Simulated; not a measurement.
# H_O (−1) in a 72-atom cell of SnO2 (P4_2/mnm)

Wanted: the geometry of H_O at charge −1 in SnO2 (P4_2/mnm), and the states that it brings. We take a cell of 72 host atoms with 1 O taken out and 1 H put in.

Program: an electronic-structure code. Level of theory: plane-wave PAW DFT, PBEsol and r2SCAN; relaxation and single points of a defect supercell at fixed charge in a uniform background. Results are calculated unless marked as measured.

## 1. Starting point

The cell holds 72 atoms: 24 Sn, 47 O and 1 H. Its edges and angles: a = 9.537 Å, b = 9.538 Å, c = 9.634 Å, α = 90.0°, β = 90.0°, γ = 90.0°. It derives from SnO2 (space group P4_2/mnm). Nearest the centre at fractional (0.403, 0.597, 0.500): H28 at 0.00 Å, Sn25 at 2.07 Å, Sn68 at 2.07 Å, Sn62 at 2.07 Å, O47 at 2.61 Å, O69 at 2.92 Å, O63 at 2.92 Å, O33 at 2.92 Å. The cell carries charge −1.

As a file:

```xyz
72
Lattice="9.5366 0.0000 0.0000 0.0000 9.5379 0.0000 0.0000 0.0000 9.6341" Properties=species:S:1:pos:R:3 pbc="T T T"
Sn    2.3841    2.3845    1.6057
Sn    0.0000    0.0000    0.0000
O     1.4603    1.4609    0.0000
O     3.8444    0.9235    1.6057
O     0.9239    3.8454    1.6057
O     3.3080    3.3080    0.0000
Sn    2.3841    2.3845    4.8171
Sn    0.0000    0.0000    3.2114
O     1.4603    1.4609    3.2114
O     3.8444    0.9235    4.8171
O     0.9239    3.8454    4.8171
O     3.3080    3.3080    3.2114
Sn    2.3841    2.3845    8.0284
Sn    0.0000    0.0000    6.4228
O     1.4603    1.4609    6.4228
O     3.8444    0.9235    8.0284
O     0.9239    3.8454    8.0284
O     3.3080    3.3080    6.4228
Sn    2.3841    7.1534    1.6057
Sn    0.0000    4.7689    0.0000
O     1.4603    6.2299    0.0000
O     3.8444    5.6925    1.6057
O     0.9239    8.6143    1.6057
O     3.3080    8.0770    0.0000
Sn    2.3841    7.1534    4.8171
Sn    0.0000    4.7689    3.2114
O     1.4603    6.2299    3.2114
H     3.8444    5.6925    4.8171
O     0.9239    8.6143    4.8171
O     3.3080    8.0770    3.2114
Sn    2.3841    7.1534    8.0284
Sn    0.0000    4.7689    6.4228
O     1.4603    6.2299    6.4228
O     3.8444    5.6925    8.0284
O     0.9239    8.6143    8.0284
O     3.3080    8.0770    6.4228
Sn    7.1524    2.3845    1.6057
Sn    4.7683    0.0000    0.0000
O     6.2286    1.4609    0.0000
O     8.6127    0.9235    1.6057
O     5.6921    3.8454    1.6057
O     8.0763    3.3080    0.0000
Sn    7.1524    2.3845    4.8171
Sn    4.7683    0.0000    3.2114
O     6.2286    1.4609    3.2114
O     8.6127    0.9235    4.8171
O     5.6921    3.8454    4.8171
O     8.0763    3.3080    3.2114
Sn    7.1524    2.3845    8.0284
Sn    4.7683    0.0000    6.4228
O     6.2286    1.4609    6.4228
O     8.6127    0.9235    8.0284
O     5.6921    3.8454    8.0284
O     8.0763    3.3080    6.4228
Sn    7.1524    7.1534    1.6057
Sn    4.7683    4.7689    0.0000
O     6.2286    6.2299    0.0000
O     8.6127    5.6925    1.6057
O     5.6921    8.6143    1.6057
O     8.0763    8.0770    0.0000
Sn    7.1524    7.1534    4.8171
Sn    4.7683    4.7689    3.2114
O     6.2286    6.2299    3.2114
O     8.6127    5.6925    4.8171
O     5.6921    8.6143    4.8171
O     8.0763    8.0770    3.2114
Sn    7.1524    7.1534    8.0284
Sn    4.7683    4.7689    6.4228
O     6.2286    6.2299    6.4228
O     8.6127    5.6925    8.0284
O     5.6921    8.6143    8.0284
O     8.0763    8.0770    6.4228
```

Known beforehand: the electronic dielectric constant, (4.60, 4.60, 4.91), and the static one, (13.48, 13.48, 10.41), from a response run on this crystal (DFPT, PBEsol) at that run's own cell.

The cell's shortest repeat is 9.5 Å.

Spin is on, and the cell's moment is fixed at 2 μB.

## 2. Relaxation, PBEsol

Random displacements of about 0.05 Å break the site symmetry at the start, so that the relaxation can reach a distorted minimum if there is one. Forces are taken at one point at (¼, ¼, ¼). The cell holds 1 electron more than the neutral one, with a uniform background that keeps it neutral on the whole. The moment is locked at 2 μB to get this spin state; other moments, where tried, are runs of their own.

Input file qm1_M2.relax/input.yaml:

```yaml
crystal:
  lattice:
    - [4.76829321, 0.0, 0.0]
    - [0.0, 4.76893569, 0.0]
    - [0.0, 0.0, 3.21137958]
  atoms:
    - { symbol: Sn, position: [0.5, 0.5, 0.5] }
    - { symbol: Sn, position: [0.0, 0.0, 0.0] }
    - { symbol: O, position: [0.3062512, 0.30634092, 0.0] }
    - { symbol: O, position: [0.8062512, 0.19365908, 0.5] }
    - { symbol: O, position: [0.1937488, 0.80634092, 0.5] }
    - { symbol: O, position: [0.6937488, 0.69365908, 0.0] }
  supercell: [2, 2, 3]
  defects: [{ substitution: { at: 27, symbol: H } }]
total_charge: -1
basis:
  ecutwfc: 420
  xc_grid: 2
hamiltonian:
  xc: pbesol
  pseudopotentials: { kind: paw, paw: { folder: soft_1 }, xc_functional: pbe }
kpoints:
  mp_grid: { grid: [1, 1, 1], shift: [0.25, 0.25, 0.25] }
magnetization:
  spin_polarized: true
  initial_magnetization: 2
  spin_locking: { lock_magnetization: hard }
scf:
  occupations: { method: fixed }
  max_iter: 60
output:
  forces: true
  charged_corrections: { epsilon: [4.6, 4.6, 4.91], static_epsilon: [13.48, 13.48, 10.41] }
relax:
  f_tol: 0.02
  max_steps: 80
  random_displacement: { amplitude: 0.05, seed: 1101 }
checkpoint:
  write: "../qm1_M2.relax.run"
  compress: false
  write_wavefunctions: true
  write_every: 100000
```

Run with:

```console
dft run input.yaml --threads 4 --pin off --max-ram 15073MiB --backend cpu --events-out ev --progress --plain --runs-dir out
```

Numbers of over 12 decimals in the logs are rounded to 6 here.

Log:

```text
[... repeated set-up lines and file paths are left out, and long positions are rounded to six places ...]
Engine: dft, aarch64-unknown-linux-gnu
Pseudopotentials: kind: paw
Pseudopotential: Sn, paw, valence charge 14, recommended cutoff 420 eV (normal), soft_1/Sn.paw
Pseudopotential: O, paw, valence charge 6, recommended cutoff 420 eV (normal), soft_1/O.paw
Pseudopotential: H, paw, valence charge 1, recommended cutoff 420 eV (normal), soft_1/H.paw
Functional definition: PBEsol
  exchange = pbesol_x
  correlation = pbesol_c
Crystal: 72 atoms, lattice volume = 876.309 Å³
Basis set: ecut = 420 eV, 17113 PW (Γ), exchange–correlation on 128×128×144 points (8 copies of the dense FFT grid, shifted against one another)
Bands: 383, of which v1, the nominal top of the filled ones, is band 310 counted from 1 (309 counted from 0)
Symmetry: 1 space group operations
k-points: 1
Non-local potential: Sn, projectors of the file, l = 0: 2, l = 1: 2, l = 2: 2, l = 3: 1
Non-local potential: O, projectors of the file, l = 0: 2, l = 1: 2, l = 2: 1
Non-local potential: H, projectors of the file, l = 0: 2, l = 1: 1
PAW form: soft (Blöchl's): semilocal exchange-correlation on the pseudo side does not see the compensation charge
PAW frozen core: Sn, regenerated for the run's functional, and the local potential with it (the file was generated under x = pbe(κ = 0.804, μ = 0.219515), c = pbe(β = 0.066725))
PAW frozen core: O, regenerated for the run's functional, and the local potential with it (the file was generated under x = pbe(κ = 0.804, μ = 0.219515), c = pbe(β = 0.066725))
PAW one-centre angular grid: Sn, 590 points (default); XC on 64 Gauss nodes
PAW one-centre angular grid: O, 110 points (default); XC on 64 Gauss nodes
PAW one-centre angular grid: H, 110 points (default); XC on 64 Gauss nodes
Initial density: superposition of atomic densities (chi_scale 0.1, normalization cell, long waves kept (reshape's long-wave potential 0.33 eV rms))
Starting moments: Σ|m| = 2 μB on 72 of 72 sites
Initial wavefunctions: pseudopotential atomic-orbital guess
Functional: x = pbesol(κ = 0.804, μ = 0.123457), c = pbesol(β = 0.046)
SCF iter   1: F=—  HF=-169164.823392 eV  |F-HF|=—  |Δ(HF+E_count)|=         —  Δρ=3.37e-2 (↑3.23e-2 ↓3.37e-2)  dr2=3.03e1  dr2_m=8.60e-2  M=2.000 μB ∫|m|=2.012 μB  β_m=0.30  ethr=3.10e-3  ⟨swp⟩=4.0  Hψ=2468  notcnv=0  defer=140
preconditioner: auto → Resta (q_TF=auto, 2.575 Å⁻¹)  ε∞=3.5  [insulator: Δε(μ)=0.340 eV  Ē_g=19.818 eV  n_scr=250 (ndim 8)  ℏωp=31.2 eV  f_vac=0.000  ε∞_Penn≈3.5]
spin=Collinear: Resta preconditioning applied to the charge; magnetization (m = ρ↑ − ρ↓) channel mixes plain (no charge-response kernel on spin).
SCF iter   2: F=—  HF=-169160.651357 eV  |F-HF|=—  |Δ(HF+E_count)|=    4.17e0  Δρ=2.28e-2 (↑2.16e-2 ↓2.28e-2)  dr2=1.22e1  dr2_m=3.16e-2  M=2.000 μB ∫|m|=2.018 μB  β_m=0.54  ethr=3.10e-3  ⟨swp⟩=2.0  Hψ=837  notcnv=0  defer=139
SCF iter   3: F=—  HF=-169158.559461 eV  |F-HF|=—  |Δ(HF+E_count)|=    2.09e0  Δρ=5.44e-3 (↑5.17e-3 ↓5.44e-3)  dr2=6.57e-1  dr2_m=8.48e-4  M=2.000 μB ∫|m|=2.038 μB  β_m=0.64  ethr=1.96e-3  ⟨swp⟩=2.0  Hψ=1031  notcnv=0  defer=139
SCF iter   4: F=—  HF=-169158.567668 eV  |F-HF|=—  |Δ(HF+E_count)|=   8.21e-3  Δρ=1.40e-3 (↑1.40e-3 ↓1.39e-3)  dr2=5.63e-2  dr2_m=4.86e-5  M=2.000 μB ∫|m|=2.048 μB  β_m=0.67  ethr=1.06e-4  ⟨swp⟩=2.5  Hψ=1188  notcnv=0  defer=142
SCF iter   5: F=—  HF=-169158.581301 eV  |F-HF|=—  |Δ(HF+E_count)|=   1.36e-2  Δρ=7.54e-4 (↑7.54e-4 ↓7.24e-4)  dr2=1.55e-2  dr2_m=1.58e-5  M=2.000 μB ∫|m|=2.049 μB  β_m=0.64  ethr=9.08e-6  ⟨swp⟩=3.0  Hψ=1014  notcnv=0  defer=142
SCF iter   6: F=—  HF=-169158.582860 eV  |F-HF|=—  |Δ(HF+E_count)|=   1.56e-3  Δρ=2.39e-4 (↑2.30e-4 ↓2.39e-4)  dr2=1.52e-3  dr2_m=1.78e-6  M=2.000 μB ∫|m|=2.049 μB  β_m=0.77  ethr=2.50e-6  ⟨swp⟩=2.0  Hψ=992  notcnv=0  defer=142
SCF iter   7: F=—  HF=-169158.585281 eV  |F-HF|=—  |Δ(HF+E_count)|=   2.42e-3  Δρ=9.45e-5 (↑9.37e-5 ↓9.45e-5)  dr2=2.71e-4  dr2_m=2.15e-7  M=2.000 μB ∫|m|=2.048 μB  β_m=0.70  ethr=2.45e-7  ⟨swp⟩=2.0  Hψ=1056  notcnv=0  defer=136
SCF iter   8: F=—  HF=-169158.585279 eV  |F-HF|=—  |Δ(HF+E_count)|=   2.71e-6  Δρ=3.31e-5 (↑3.28e-5 ↓3.31e-5)  dr2=3.30e-5  dr2_m=4.15e-8  M=2.000 μB ∫|m|=2.048 μB  β_m=0.70  ethr=4.38e-8  ⟨swp⟩=2.0  Hψ=1000  notcnv=0  defer=136
SCF iter   9: F=-169158.585286 eV  HF=-169158.585285 eV  |F-HF|=6.21e-7  |Δ(HF+E_count)|=   6.62e-6  Δρ=1.01e-5 (↑1.01e-5 ↓1.01e-5)  dr2=3.32e-6  dr2_m=5.65e-9  M=2.000 μB ∫|m|=2.048 μB  ethr=1.61e-9  ⟨swp⟩=4.0  Hψ=2178  notcnv=0
SCF 1 converged in 9 iterations: F = -169158.585286 eV  dr2 = 3.32e-6
  greatest PAW one-centre occupation: 0.997 electrons in one spin orbital (limit 2), on the Sn atom at site 13 (counted from 0), in its partial waves of l = 2
relax step   1: F+E_penalty+E_count = -169158.58528592 eV  Δ(F+E_penalty+E_count) = +0.000e0 eV  max|allowed force component| = 2.469e0 eV/Å  Δτ_max = 0.0000 Å  (9 SCF iters, dr2 threshold 1.00e-5 eV, accepted)
[... the SCF cycles and remarks between the steps are left out from here to the last step ...]
relax step   2: F+E_penalty+E_count = -169159.95058423 eV  Δ(F+E_penalty+E_count) = -1.365e0 eV  max|allowed force component| = 6.967e-1 eV/Å  Δτ_max = 0.1939 Å  (6 SCF iters, dr2 threshold 1.00e-4 eV, accepted)
relax step   3: F+E_penalty+E_count = -169160.19251633 eV  Δ(F+E_penalty+E_count) = -2.419e-1 eV  max|allowed force component| = 2.989e-1 eV/Å  Δτ_max = 0.1954 Å  (6 SCF iters, dr2 threshold 3.03e-5 eV, accepted)
relax step   4: F+E_penalty+E_count = -169160.24632266 eV  Δ(F+E_penalty+E_count) = -5.381e-2 eV  max|allowed force component| = 3.304e-2 eV/Å  Δτ_max = 0.0858 Å  (7 SCF iters, dr2 threshold 7.11e-6 eV, accepted)
SCF iter   1: F=—  HF=-169160.246227 eV  |F-HF|=—  |Δ(HF+E_count)|=         —  Δρ=1.93e-4 (↑1.85e-4 ↓1.93e-4)  dr2=5.22e-4  dr2_m=3.47e-6  M=2.000 μB ∫|m|=2.049 μB  β_m=0.30  ethr=9.71e-7  ⟨swp⟩=4.0  Hψ=1468  notcnv=0  defer=142
SCF iter   2: F=—  HF=-169160.246168 eV  |F-HF|=—  |Δ(HF+E_count)|=   5.94e-5  Δρ=1.35e-4 (↑1.29e-4 ↓1.35e-4)  dr2=2.57e-4  dr2_m=1.94e-6  M=2.000 μB ∫|m|=2.049 μB  β_m=0.63  ethr=8.42e-8  ⟨swp⟩=1.5  Hψ=831  notcnv=0  defer=140
SCF iter   3: F=—  HF=-169160.246142 eV  |F-HF|=—  |Δ(HF+E_count)|=   2.63e-5  Δρ=2.54e-5 (↑2.47e-5 ↓2.54e-5)  dr2=1.90e-5  dr2_m=4.25e-8  M=2.000 μB ∫|m|=2.049 μB  β_m=0.62  ethr=4.15e-8  ⟨swp⟩=2.5  Hψ=1249  notcnv=0  defer=134
SCF iter   4: F=—  HF=-169160.247461 eV  |F-HF|=—  |Δ(HF+E_count)|=   1.32e-3  Δρ=9.99e-6 (↑9.99e-6 ↓9.93e-6)  dr2=3.68e-6  dr2_m=1.18e-8  M=2.000 μB ∫|m|=2.049 μB  β_m=0.75  ethr=3.07e-9  ⟨swp⟩=2.0  Hψ=965  notcnv=0  defer=134
SCF iter   5: F=—  HF=-169160.247460 eV  |F-HF|=—  |Δ(HF+E_count)|=   3.80e-7  Δρ=4.25e-6 (↑4.03e-6 ↓4.25e-6)  dr2=5.71e-7  dr2_m=1.54e-9  M=2.000 μB ∫|m|=2.049 μB  β_m=0.69  ethr=5.94e-10  ⟨swp⟩=2.5  Hψ=1246  notcnv=0  defer=134
SCF iter   6: F=—  HF=-169160.247460 eV  |F-HF|=—  |Δ(HF+E_count)|=   5.94e-8  Δρ=1.87e-6 (↑1.87e-6 ↓1.83e-6)  dr2=1.09e-7  dr2_m=1.81e-10  M=2.000 μB ∫|m|=2.049 μB  β_m=0.69  ethr=9.21e-11  ⟨swp⟩=2.0  Hψ=984  notcnv=0  defer=134
SCF iter   7: F=-169160.247460 eV  HF=-169160.247460 eV  |F-HF|=6.98e-10  |Δ(HF+E_count)|=   9.60e-9  Δρ=7.22e-7 (↑7.13e-7 ↓7.22e-7)  dr2=1.67e-8  dr2_m=4.11e-11  M=2.000 μB ∫|m|=2.049 μB  ethr=1.61e-11  ⟨swp⟩=3.5  Hψ=1840  notcnv=0
SCF 5 converged in 7 iterations: F = -169160.247460 eV  dr2 = 1.67e-8
relax step   5: F+E_penalty+E_count = -169160.24746016 eV  Δ(F+E_penalty+E_count) = -1.137e-3 eV  max|allowed force component| = 1.222e-2 eV/Å  Δτ_max = 0.0067 Å  (7 SCF iters, accepted)
NSCF: frozen V_eff on 1 k-points
the band table was solved once a step of the walk had ended and its energy, with any forces and stress, was formed, with the checks that follow a solve (3378 applications of the Hamiltonian). They found nothing against the state; [...]
SCF converged after 7 iterations
Stability checked in part: among states of this total moment the steps that led to this state did not find it unstable. No probe was made; neither looks for a lower state of another moment (fixed_total_moment; see scf.lower_state_search)
Magnetization: 2.0000 μB (311.0000 up, 309.0000 down)
Absolute magnetization: 2.0297 μB (∫|ρ↑−ρ↓|, with the PAW one-centre terms)
Spin contamination: 0.0006 ħ² per cell (⟨S²⟩ above its minimum at these occupations)
Per-site moments (μB) at R_I (Å): [(0.011566, 0.849570), (0.00809395, 0.851453), (0.011741, 0.851453), [... 69 left out ...]
Free energy (F): -169160.247460 eV
Harris-Foulkes:  -169160.247460 eV  (|F-HF|=6.98e-10)
Internal energy: -169160.247460 eV  (E = F + TS)
E sigma→0 (E₀):  -169160.247460 eV
Fermi energy:    11.442419 (↑ 11.653527, ↓ 8.898553) eV
--- Per-component energies (eV) ---
  E_band       = -1619.831532
  E_kinetic    = 12051.183122
  E_local      = -38525.012501  (includes V_loc(G=0)·N_el)
  E_nonlocal   = 6024.008849
  E_hartree    = 17489.354490
  E_xc         = -6317.070575
  E_vxc        = -6205.115597  (∫ρ·V_xc dr)
  E_paw        = -110588.962953  (= ΣΔE_a)
  E_vpaw       = -9943.649695  (= ΣTr[D̂ρ^β])
  E_aug_tail   = 0.045033  (compensation charges beyond the density's cutoff)
  E_ewald      = -49302.287607
  E_core_change = 8.494681  (= ΣΔE_core)
  E_smearing   = -0.000000  (= −TS)
  E_closure    = -0.000000  (closes the sum)
  E_deformation_potential = -17.442120  (in the stress; not in F)
  Σ components = -169160.247460   (vs F -169160.247460, Δ=0.00e0)
--- Forces (eV/Å), atoms counted from 1 ---
  atom   1  Sn    -0.00261546    -0.00487510     0.00786095
  atom   2  Sn     0.00026755    -0.00562052     0.01017641
  [... 15 atoms left out ...]
  atom  18  O     -0.00550561     0.00195218     0.00084487
  [... 6 atoms left out ...]
  atom  25  Sn    -0.00863421     0.00435612     0.00201577
  [... 1 atom left out ...]
  atom  27  O      0.00309416    -0.00064665    -0.00132527
  atom  28  H      0.01105753    -0.00282054    -0.00335517
  [... 4 atoms left out ...]
  atom  33  O      0.00537781    -0.00139595     0.00072951
  [... 13 atoms left out ...]
  atom  47  O     -0.00431543     0.00000327     0.00210259
  [... 14 atoms left out ...]
  atom  62  Sn     0.00151269    -0.00447589     0.00529670
  atom  63  O     -0.00441355    -0.00043899     0.00242852
  [... 4 atoms left out ...]
  atom  68  Sn     0.00068232    -0.00276075     0.00283973
  atom  69  O     -0.00985836    -0.00189345    -0.00426751
  [... 3 atoms left out ...]
  max |Σ_I F_I| component: 5.23e-5 eV/Å
--- Charged-cell corrections in eV (Makov–Payne, q = -1.000 e, ε = [13.480, 13.480, 10.410]) ---
  F (periodic)     = -169160.247460  (uncorrected; the corrections below are reported, never added to it)
  E_corr1          = +0.171457  (monopole, q²α_M/2ε̄L, of the cell on which ε is isotropic)
  F Makov-Payne    = -169160.076003  (F + E_corr1; no measured alignment; for a localised charge, not one spread in a band: unchecked)
  no potential alignment in this run, which stands beside a crystal: run the host's input off dft write-host-input, and read the two finished runs by dft place-levels (neither reads a slab, a wire or a sheet, whose cell leaves a vacuum)
--- Band table (eV) ---
  k-point 0 ↑: bands = ["-11.8692", "-11.8252", "-11.7870", "-11.7724", [... 375 left out ...] "19.8155", "19.8466", "19.9233", "20.0010"]
  k-point 0 ↓: bands = ["-11.8493", "-11.8101", "-11.7757", "-11.7558", [... 375 left out ...] "19.8597", "19.8853", "19.9640", "20.0419"]
--- Relaxed structure (5 steps of the walk, 5 accepted, 0 SCFs on fresh bases) ---
  F+E_penalty+E_count = -169160.24746016 eV   max|allowed force component| = 1.222e-2 eV/Å
  atoms:
    - { symbol: Sn, position: [0.249566, 0.250246, 0.166299] }
    - { symbol: Sn, position: [0.000755, -0.001156, -0.000118] }
    [... 15 atoms left out ...]
    - { symbol: O, position: [0.345443, 0.348505, 0.665031] }
    [... 6 atoms left out ...]
    - { symbol: Sn, position: [0.248390, 0.750974, 0.499978] }
    [... 1 atom left out ...]
    - { symbol: O, position: [0.151173, 0.651471, 0.329880] }
    - { symbol: H, position: [0.395487, 0.603353, 0.500527] }
    [... 4 atoms left out ...]
    - { symbol: O, position: [0.150577, 0.651939, 0.670013] }
    [... 13 atoms left out ...]
    - { symbol: O, position: [0.599615, 0.400185, 0.499846] }
    [... 14 atoms left out ...]
    - { symbol: Sn, position: [0.504760, 0.494791, 0.331320] }
    - { symbol: O, position: [0.650578, 0.654224, 0.334768] }
    [... 4 atoms left out ...]
    - { symbol: Sn, position: [0.504461, 0.494903, 0.668275] }
    - { symbol: O, position: [0.650045, 0.654695, 0.664942] }
    [... 3 atoms left out ...]
```

It took 3.1 min on 4 threads of Arm Neoverse V1, shared host; peak memory 3.6 GiB.

The steps of the relaxation:

| step | energy less that of the first step (eV) | largest force component (eV/Å) |
| --- | --- | --- |
| 1 | 0.0000 | 2.4694 |
| 2 | -1.3653 | 0.6967 |
| 3 | -1.6072 | 0.2989 |
| 4 | -1.6610 | 0.0330 |
| 5 | -1.6622 | 0.0122 |

The atoms that moved most (Å, from the sites as typed, ahead of the random displacement, the mean shift of all atoms taken out):

| atom | dx | dy | dz | length |
| --- | --- | --- | --- | --- |
| H28 | -0.074 | 0.069 | 0.006 | 0.101 |
| Sn62 | 0.045 | -0.043 | -0.019 | 0.065 |
| Sn68 | 0.042 | -0.042 | 0.016 | 0.061 |
| O12 | -0.020 | 0.032 | 0.019 | 0.042 |
| O33 | -0.025 | -0.005 | 0.033 | 0.042 |
| O69 | -0.030 | 0.021 | -0.016 | 0.040 |
| O36 | 0.009 | 0.018 | 0.034 | 0.039 |
| O27 | -0.019 | -0.010 | -0.033 | 0.039 |

The largest force component ends at 0.0122 eV/Å, within the tolerance of 0.02 eV/Å. The energy fell by 1.66 eV, counted from the randomly displaced start.

Neighbours of H28 at the end:

| atom | distance (Å) |
| --- | --- |
| Sn25 | 1.988 |
| Sn68 | 2.182 |
| Sn62 | 2.194 |
| O47 | 2.747 |
| O36 | 2.884 |
| O33 | 2.887 |
| O27 | 2.888 |
| O30 | 2.892 |
| O12 | 2.938 |
| O69 | 2.940 |
| O18 | 2.941 |
| O63 | 2.950 |

(Part 1 of 3 ends here.)

[Logs are printed without paths, hosts, clocks, repeated set-up lines and the standing remarks that a program may print on its own settings, such as how far it seeks lower states.]

[Hosts, paths, dates, database ids (printed as entryN), source tags and the programs' standing remarks are cut or masked in the printed files.]

[A defect's name tells the site on which it was built; relaxed atoms can leave that site.]

[For some hosts the program warned that the k-mesh of the response run may be too coarse for force constants and the static dielectric constant; such warnings are not shown here.]
